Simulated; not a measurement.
The system is CrPdO2, space group R-3m.

Symmetry: R-3m, No. 166, trigonal system. Conventional cell: a = 2.944 Å, b = 2.944 Å, c = 18.058 Å, α = 90.00°, β = 90.00°, γ = 120.00°. Nearest to Cr lie 6 O at 1.97 Å. Nearest to Pd lie 2 O at 2.01 Å. O has 3 Cr at 1.97 Å and 1 Pd at 2.01 Å nearest. Farther neighbours and most contacts between anions are not listed.

```yaml
crystal:
  lattice:
    - [1.47206, 0.84989, 6.01940]
    - [-1.47206, 0.84989, 6.01940]
    - [0.00000, -3.39957, 12.03880]
  atoms:
    - { symbol: Cr, position: [0.50000, 0.50000, 0.25000] }
    - { symbol: Cr, position: [0.50000, 0.50000, 0.75000] }
    - { symbol: Pd, position: [0.00000, 0.00000, 0.00000] }
    - { symbol: Pd, position: [0.00000, 0.00000, 0.50000] }
    - { symbol: O, position: [0.88867, 0.88867, 0.44434] }
    - { symbol: O, position: [0.88867, 0.88867, 0.94434] }
    - { symbol: O, position: [0.11133, 0.11133, 0.05566] }
    - { symbol: O, position: [0.11133, 0.11133, 0.55566] }
```

Method: PBE with U = 3.5 eV on Cr d; plane-wave spin-polarised DFT, collinear, default PAW files, self-consistent single point. Settings: cutoff 420 eV, 10×10×5 k-mesh, Fermi-Dirac occupations, smearing width 0.02 eV, search for lower states off, initial order antiferro q=(0,0,1/2) +-, supercell matrix ([1, 0, 0], [0, 1, 0], [0, 0, 2]), start orbitals matrices of the lowest run so far, starting moments 3 -3 0 0 0 0 0 0 μB. Functional: PBE with U = 3.5 eV on Cr d. The cell is a computed entry of a database, at its computed volume; whether it is the phase that this substance takes at low temperature was not checked, so the results belong to this structure alone. The program's own search for lower states was off in the run that this rests on. This state has no gap, for one spin at least.

Predict the site moment.

Opposed moments of equal size cancel, so the cell has no net moment. Symmetry leaves 3 kinds of site among the 8 atoms, and equivalent atoms carry values of equal size. Of the site moment by atom, the largest in size is 2.41 μB, on Cr1.

Site moment by atom:

```tsv
atom	site moment (μB)
Cr1	2.41
Cr2	-2.41
Pd3	0.00
Pd4	0.00
O5	-0.01
O6	0.01
O7	-0.01
O8	0.01
```

The run (SCF, PBE+U, spin-polarised, CrPdO2, 8 atoms, k-mesh 10×10×5, cutoff 420 eV) took 47 s on 2 threads of Arm Neoverse V2, shared host.

[Logs and program files are shortened in this print: banners, set-up blocks, solver, clock and traceback lines can be left out without a mark of their own.]

[Logs are printed without paths, hosts, clocks, repeated set-up lines and the standing remarks that a program may print on its own settings, such as how far it seeks lower states.]

[Hosts, paths, dates, database ids (printed as entryN), source tags and the programs' standing remarks are cut or masked in the printed files.]

[Where a cell is said to come from a database of computed structures, the database is the Materials Project.]
